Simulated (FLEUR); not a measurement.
# MnPt: cost and accuracy of the smearing, part 3 of 3

Wanted: the cheapest choice of the smearing that holds the magnetic results of MnPt.

FLEUR MaX-R8.1; PBE; all-electron FLAPW, Dirac cores, scalar-relativistic bands.

So far, largest spin moment in the muffin-tin sphere (μB): step 2 (rung 1 (width 0.5 eV), start ferro +) 2.80; step 7 (rung 3 (width 0.12 eV), start antiferro q=(1/2,1/2,0) +-) 3.77; step 8 (rung 4 (width 0.05 eV), start ferro +) 3.82; step 9 (rung 4 (width 0.05 eV), start antiferro q=(1/2,1/2,0) +-) 3.77; step 10 (rung 5 (width 0.02 eV), start ferro +) 3.83.

### 11. Rung 5 (width 0.02 eV), start antiferro q=(1/2,1/2,0) +-

The k list default-1 (kpts.xml, not shown) is a Γ-centred 5×10×10 mesh.

Input file inp.xml:

```
<?xml version="1.0" encoding="UTF-8" standalone="no"?>
<fleurInput fleurInputVersion="0.39">
   <comment>
      MnPt
   </comment>
   <calculationSetup>
      <cutoffs Kmax="3.6" Gmax="10.8" GmaxXC="10.8" numbands="0"/>
      <scfLoop itmax="90" minDistance="0.00002" maxIterBroyd="15" imix="Anderson" alpha="0.05" precondParam="0.0" spinf="2.0" sdNocoIR="T"/>
      <coreElectrons ctail="T" frcor="F" kcrel="0" coretail_lmax="0"/>
      <xcFunctional name="pbe" relativisticCorrections="F"/>
      <magnetism jspins="2"/>
      <soc l_soc="F" theta="0.0" phi="0.0" spav="F"/>
      <expertModes spex="0" secvar="F"/>
      <geometryOptimization l_f="F" forcealpha="1.0" forcemix="BFGS" epsdisp="0.00001" epsforce="0.00001"/>
      <ldaU l_linMix="F" mixParam="0.05" spinf="1.0"/>
   </calculationSetup>
   <cell>
      <bzIntegration valenceElectrons="62.0" mode="hist" fermiSmearingEnergy="0.00073499">
         <kPointListSelection listName="default-1"/>
         <xi:include xmlns:xi="http://www.w3.org/2001/XInclude" href="kpts.xml"> </xi:include>
      </bzIntegration>
      <xi:include xmlns:xi="http://www.w3.org/2001/XInclude" href="sym.xml"> </xi:include>
      <bulkLattice scale="1.0">
         <bravaisMatrix>
            <row-1>   10.6958498652359992     0.0000000000000000     0.0000000000000000</row-1>
            <row-2>    5.3479249326179996     5.3479249326179996     0.0000000000000000</row-2>
            <row-3>    0.0000000000000000     0.0000000000000000     6.9163976160359999</row-3>
         </bravaisMatrix>
      </bulkLattice>
   </cell>
   <atomSpecies>
      <species name="Manganese 3.500" element="Mn" atomicNumber="25">
         <mtSphere radius="2.5" gridPoints="827" logIncrement="0.015"/>
         <atomicCutoffs lmax="10" lnonsphr="8"/>
         <electronConfig flipSpins="F">
            <coreConfig>(1s1/2) (2s1/2) (2p1/2) (2p3/2)</coreConfig>
            <valenceConfig>(3s1/2) (3p1/2) (3p3/2) (4s1/2) (3d3/2) (3d5/2)</valenceConfig>
            <stateOccupation state="(3d3/2)" spinUp="1.25" spinDown="0.75"/>
            <stateOccupation state="(3d5/2)" spinUp="3.0" spinDown="0.0"/>
         </electronConfig>
         <energyParameters s="4" p="4" d="3" f="4"/>
         <lo type="SCLO" l="0" n="3" eDeriv="0"/>
         <lo type="SCLO" l="1" n="3" eDeriv="0"/>
      </species>
      <species name="Manganese -3.500" element="Mn" atomicNumber="25">
         <mtSphere radius="2.5" gridPoints="827" logIncrement="0.015"/>
         <atomicCutoffs lmax="10" lnonsphr="8"/>
         <electronConfig flipSpins="F">
            <coreConfig>(1s1/2) (2s1/2) (2p1/2) (2p3/2)</coreConfig>
            <valenceConfig>(3s1/2) (3p1/2) (3p3/2) (4s1/2) (3d3/2) (3d5/2)</valenceConfig>
            <stateOccupation state="(3d3/2)" spinUp="0.75" spinDown="1.25"/>
            <stateOccupation state="(3d5/2)" spinUp="0.0" spinDown="3.0"/>
         </electronConfig>
         <energyParameters s="4" p="4" d="3" f="4"/>
         <lo type="SCLO" l="0" n="3" eDeriv="0"/>
         <lo type="SCLO" l="1" n="3" eDeriv="0"/>
      </species>
      <species name="Platinum (Pt)" element="Pt" atomicNumber="78">
         <mtSphere radius="2.5" gridPoints="827" logIncrement="0.016"/>
         <atomicCutoffs lmax="10" lnonsphr="8"/>
         <electronConfig flipSpins="F">
            <coreConfig>(1s1/2) (2s1/2) (2p1/2) (2p3/2) (3s1/2) (3p1/2) (3p3/2) (4s1/2) (3d3/2) (3d5/2) (4p1/2) (4p3/2) (5s1/2) (4d3/2) (4d5/2) (4f5/2) (4f7/2)</coreConfig>
            <valenceConfig>(5p1/2) (5p3/2) (6s1/2) (5d3/2) (5d5/2)</valenceConfig>
            <stateOccupation state="(6s1/2)" spinUp="0.500000" spinDown="0.500000"/>
            <stateOccupation state="(5d3/2)" spinUp="1.800000" spinDown="1.800000"/>
            <stateOccupation state="(5d5/2)" spinUp="2.700000" spinDown="2.700000"/>
         </electronConfig>
         <energyParameters s="6" p="6" d="5" f="5"/>
         <lo type="SCLO" l="1" n="5" eDeriv="0"/>
      </species>
   </atomSpecies>
   <atomGroups>
      <atomGroup species="Manganese 3.500">
         <relPos label="                   1">.0000000000 .0000000000 .0000000000</relPos>
         <force calculate="T" relaxXYZ="TTT"/>
      </atomGroup>
      <atomGroup species="Manganese -3.500">
         <relPos label="                   2">1.000/2.000 .0000000000 .0000000000</relPos>
         <force calculate="T" relaxXYZ="TTT"/>
      </atomGroup>
      <atomGroup species="Platinum (Pt)">
         <relPos label="                   3">.0000000000 1.000/2.000 1.000/2.000</relPos>
         <relPos label="                   4">1.000/2.000 1.000/2.000 1.000/2.000</relPos>
         <force calculate="T" relaxXYZ="TTT"/>
      </atomGroup>
   </atomGroups>
   <output dos="F" band="F" slice="F">
      <bandDOS minEnergy="-.5*Htr" maxEnergy="0.5*Htr" sigma="0.015" storeEVData="T"/>
      <plotting iplot="0" polar="F">
         <plot TwoD="T" vec1="  1.0  0.0  0.0" vec2="  0.0  1.0  0.0" vec3="  0.0  0.0  1.0" zero="  0.0  0.0  0.0" file="plot"/>
      </plotting>
      <moessbauerParams electricFieldGradient="F" isomerShift="F" coreHyperfine="F" valenceHyperfine="F"/>
   </output>
</fleurInput>
```

Input file crystal.txt:

```
MnPt
&input film=F cartesian=F /
5.66000000000  0.00000000000  0.00000000000
2.83000000000  2.83000000000  0.00000000000
0.00000000000  0.00000000000  3.66000000000
1.8897261246
1.0 1.0 1.0

4
25 0.00000000000  0.00000000000  0.00000000000 : 3.500
25 0.50000000000  0.00000000000  0.00000000000 : -3.500
78 0.00000000000  0.50000000000  0.50000000000
78 0.50000000000  0.50000000000  0.50000000000

&kpt div1=5 div2=10 div3=10 gamma=T /
```

The run is started by

```console
> OMP_NUM_THREADS=1 inpgen -f crystal.txt > inpgen.log  # inp.xml is then edited as shown
> OMP_NUM_THREADS=1 mpirun -n 2 fleur_MPI > fleur.log
```

Elapsed: 3.6 min, on 2 MPI ranks of Arm Neoverse V2, shared host; peak memory 0.26 GiB; 7.3 min of CPU time.

Read from the output:

| Property | Result |
| --- | --- |
| free energy | -1066981.3335 eV |
| program's band gap on this mesh (in a metal only a level spacing) | 1.86e-8 eV |
| magnetization | 0 μB |
| final state | antiferromagnetic |
| largest moment | 3.774 μB |

This start lies -339.1 meV a seeded atom from the first, a change of -2.5 meV since rung 4; its largest moment is 3.77 μB.

### 12. Another try

An input with a fault is tried, to see how the program answers.

Input file inp.xml:

```
<?xml version="1.0" encoding="UTF-8" standalone="no"?>
<fleurInput fleurInputVersion="0.39">
   <comment>
      MnPt
   </comment>
   <calculationSetup>
      <cutoffs Kmax="3.6" Gmax="10.8" GmaxXC="10.8" numbands="0"/>
      <scfLoop itmax="100" minDistance="0.00002" maxIterBroyd="15" imix="Anderson" alpha="0.05" precondParam="0.0" spinf="2.0" sdNocoIR="T"/>
      <coreElectrons ctail="T" frcor="F" kcrel="0" coretail_lmax="0"/>
      <xcFunctional name="pbe" relativisticCorrections="F"/>
      <magnetism jspins="2"/>
      <soc l_soc="F" theta="0.0" phi="0.0" spav="F"/>
      <expertModes spex="0" secvar="F"/>
      <geometryOptimization l_f="F" forcealpha="1.0" forcemix="BFGS" epsdisp="0.00001" epsforce="0.00001"/>
      <ldaU l_linMix="F" mixParam="0.05" spinf="1.0"/>
   </calculationSetup>
   <cell>
      <bzIntegration valenceElectrons="31.0" mode="hist" fermiSmearingEnergy="0.00293995">
         <kPointListSelection listName="default-1"/>
         <xi:include xmlns:xi="http://www.w3.org/2001/XInclude" href="kpts.xml"> </xi:include>
      </bzIntegration>
      <xi:include xmlns:xi="http://www.w3.org/2001/XInclude" href="sym.xml"> </xi:include>
      <bulkLattice scale="1.0">
         <bravaisMatrix>
            <row-1>    5.3479249326179996     0.0000000000000000     0.0000000000000000</row-1>
            <row-2>    0.0000000000000000     5.3479249326179996     0.0000000000000000</row-2>
            <row-3>    0.0000000000000000     0.0000000000000000     6.9163976160359999</row-3>
         </bravaisMatrix>
      </bulkLattice>
   </cell>
   <atomSpecies>
      <species name="Manganese 3.500" element="Mn" atomicNumber="25">
         <mtSphere radius="1.00" gridPoints="827" logIncrement="0.015"/>
         <atomicCutoffs lmax="10" lnonsphr="8"/>
         <electronConfig flipSpins="F">
            <coreConfig>(1s1/2) (2s1/2) (2p1/2) (2p3/2)</coreConfig>
            <valenceConfig>(3s1/2) (3p1/2) (3p3/2) (4s1/2) (3d3/2) (3d5/2)</valenceConfig>
            <stateOccupation state="(3d3/2)" spinUp="1.25" spinDown="0.75"/>
            <stateOccupation state="(3d5/2)" spinUp="3.0" spinDown="0.0"/>
         </electronConfig>
         <energyParameters s="4" p="4" d="3" f="4"/>
         <lo type="SCLO" l="0" n="3" eDeriv="0"/>
         <lo type="SCLO" l="1" n="3" eDeriv="0"/>
      </species>
      <species name="Platinum (Pt)" element="Pt" atomicNumber="78">
         <mtSphere radius="1.00" gridPoints="827" logIncrement="0.016"/>
         <atomicCutoffs lmax="10" lnonsphr="8"/>
         <electronConfig flipSpins="F">
            <coreConfig>(1s1/2) (2s1/2) (2p1/2) (2p3/2) (3s1/2) (3p1/2) (3p3/2) (4s1/2) (3d3/2) (3d5/2) (4p1/2) (4p3/2) (5s1/2) (4d3/2) (4d5/2) (4f5/2) (4f7/2)</coreConfig>
            <valenceConfig>(5p1/2) (5p3/2) (6s1/2) (5d3/2) (5d5/2)</valenceConfig>
            <stateOccupation state="(6s1/2)" spinUp="0.500000" spinDown="0.500000"/>
            <stateOccupation state="(5d3/2)" spinUp="1.800000" spinDown="1.800000"/>
            <stateOccupation state="(5d5/2)" spinUp="2.700000" spinDown="2.700000"/>
         </electronConfig>
         <energyParameters s="6" p="6" d="5" f="5"/>
         <lo type="SCLO" l="1" n="5" eDeriv="0"/>
      </species>
   </atomSpecies>
   <atomGroups>
      <atomGroup species="Manganese 3.500">
         <relPos label="                   1">.0000000000 .0000000000 .0000000000</relPos>
         <force calculate="T" relaxXYZ="TTT"/>
      </atomGroup>
      <atomGroup species="Platinum (Pt)">
         <relPos label="                   2">1.000/2.000 1.000/2.000 1.000/2.000</relPos>
         <force calculate="T" relaxXYZ="TTT"/>
      </atomGroup>
   </atomGroups>
   <output dos="F" band="F" slice="F">
      <bandDOS minEnergy="-.5*Htr" maxEnergy="0.5*Htr" sigma="0.015" storeEVData="T"/>
      <plotting iplot="0" polar="F">
         <plot TwoD="T" vec1="  1.0  0.0  0.0" vec2="  0.0  1.0  0.0" vec3="  0.0  0.0  1.0" zero="  0.0  0.0  0.0" file="plot"/>
      </plotting>
      <moessbauerParams electricFieldGradient="F" isomerShift="F" coreHyperfine="F" valenceHyperfine="F"/>
   </output>
</fleurInput>
```

Input file crystal.txt:

```
MnPt
&input film=F cartesian=F /
2.83000000000  0.00000000000  0.00000000000
0.00000000000  2.83000000000  0.00000000000
0.00000000000  0.00000000000  3.66000000000
1.8897261246
1.0 1.0 1.0

2
25 0.00000000000  0.00000000000  0.00000000000 : 3.500
78 0.50000000000  0.50000000000  0.50000000000

&kpt div1=10 div2=10 div3=10 gamma=T /
```

It took 3.7 min on 2 MPI ranks; peak memory 0.18 GiB.

The run stopped without converging, so none of its numbers is a property of the system.

The fault in the input: spheres far too small.

After 100 cycles the density distance stands at 108 me/bohr³, above the threshold of 2e-05.

Small spheres leave the sharp parts of the states to plane waves, which this Kmax can't hold, and cores leak out.

### 13. The rungs together

Ladder, by row:

| rung | smearing (eV) | state from the first start | state from the second start | second less first (meV a seeded atom) | moment, first (μB) | moment, second (μB) | CPU time (s), all starts |
| --- | --- | --- | --- | --- | --- | --- | --- |
| 1 | 0.5 | ferromagnetic | antiferromagnetic | -119.3 | 2.802 | 3.065 | 660.2 |
| 2 | 0.25 | ferromagnetic | antiferromagnetic | -259.3 | 3.6 | 3.676 | 620.6 |
| 3 | 0.12 | ferromagnetic | antiferromagnetic | -320.7 | 3.777 | 3.77 | 576.6 |
| 4 | 0.05 | ferromagnetic | antiferromagnetic | -336.6 | 3.825 | 3.775 | 545.4 |
| 5 | 0.02 | ferromagnetic | antiferromagnetic | -339.1 | 3.834 | 3.774 | 538.2 |

### 14. What came out

```json
{
 "range of the moment in the table, second start": "3.07 to 3.77 μB",
 "range of CPU time": "9 min to 11 min",
 "range of the energy difference": "-339 to -119 meV a seeded atom",
 "first rung from which all stay within 17 meV of the last, moments within 0.06 μB": "4"
}
```

From rung 4 on the result stays within 2.5 meV of the last rung, inside the margin of 17 meV (5 % of the last value, 2 meV at least; moments within 0.06 μB), at 101 % of the last rung's cost. The second start ends lower on every rung, so the sign of the difference is steady; whether functional and cell give the true order is another matter. The mesh stays the same, and a narrow smearing needs a finer one, so the last rung is no sure reference. Differences are of free energies, so a wide smearing enters them.

[Logs and program files are shortened in this print: banners, set-up blocks, solver, clock and traceback lines can be left out without a mark of their own.]

[Logs are printed without paths, hosts, clocks, repeated set-up lines and the standing remarks that a program may print on its own settings, such as how far it seeks lower states.]

[Hosts, paths, dates, database ids (printed as entryN), source tags and the programs' standing remarks are cut or masked in the printed files.]

[Where a cell is said to come from a database of computed structures, the database is the Materials Project.]
